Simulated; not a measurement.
## GaAs (F-43m): pressure against volume, fitted and tested on a withheld row

System: GaAs (F-43m), 1 Ga and 1 As in the cell. From the study “Phonons of GaAs (F-43m) against volume”.

Method: DFT PBE, scalar-relativistic, plane waves, PAW; PAW set soft_1. Settings shared by all rows: cutoff 420 eV, 12×12×12 k-mesh. At volume ratio 1.02, 1.04 and 1.06 the gap on the mesh is under 0.05 eV, where mesh and smearing no longer suit, so these members are left out. Only the zone centre was solved, so an instability at another wavevector cannot show here.

Each row is one cell with its response, relaxed at fixed volume as far as symmetry leaves anything free; energies are extrapolated to zero smearing, and E0 is that at rest; members with a gap under 0.05 eV are left out; shape and atoms are relaxed in each cell where symmetry leaves them free.

The table, with one value held back:

```
volume (Å³/atom)  pressure (GPa)
          21.342           8.209
          21.816           6.174
           22.29           4.358
          22.764           2.737
          23.239               ?
          23.476           0.628
          23.713         8.54e-4
```

**Question.** Choose a law, fit it, and give the withheld pressure (volume = 23.239 Å³/atom).

**Law.** The bulk modulus is B = −dP/d ln V, and it changes with volume, so the pressure is fitted as a parabola in u = ln(V/22.764). In symbols, P = c0 + c1 u + c2 u², with pressure in GPa.

**Fit.** Least squares on 6 rows gives c0 = 2.73196, c1 = -73.7622 and c2 = 171.866.

```
volume (Å³/atom)          u  computed       fit  computed − fit
          21.342  -0.064503     8.209     8.205           0.004
          21.816  -0.042537     6.174     6.181         -0.0065
           22.29  -0.021042     4.358      4.36         -0.0022
          22.764          0     2.737     2.732           0.005
          23.476   0.030798     0.628    0.6232          0.0048
          23.713   0.040843   8.54e-4  0.005984         -0.0051
```

At V = 22.764, where u = 0, the slope gives B = −dP/d ln V = 73.8 GPa.

**Prediction.** At volume = 23.239 Å³/atom, u = 0.020652, so the law predicts 1.282 GPa. The computed value is 1.292 GPa, 0.01 above the prediction (0.8 % of it). The row lies between fitted rows, so this is an interpolation.

Wall times in the study that this comes from, which may hold more runs than are used here (PBE, GaAs, 2 atoms, k-mesh 12×12×12, cutoff 420 eV), all on 4 threads of Arm Neoverse V1, shared host:

| run | runs | wall time |
| --- | --- | --- |
| cell relaxation | 2 | 4.5 to 9.1 s each |
| DFPT phonons | 7 | 13 to 16 s each |
| SCF | 6 | 1.8 to 2.2 s each |

[Logs are printed without paths, hosts, clocks, repeated set-up lines and the standing remarks that a program may print on its own settings, such as how far it seeks lower states.]

[Hosts, paths, dates, database ids (printed as entryN), source tags and the programs' standing remarks are cut or masked in the printed files.]
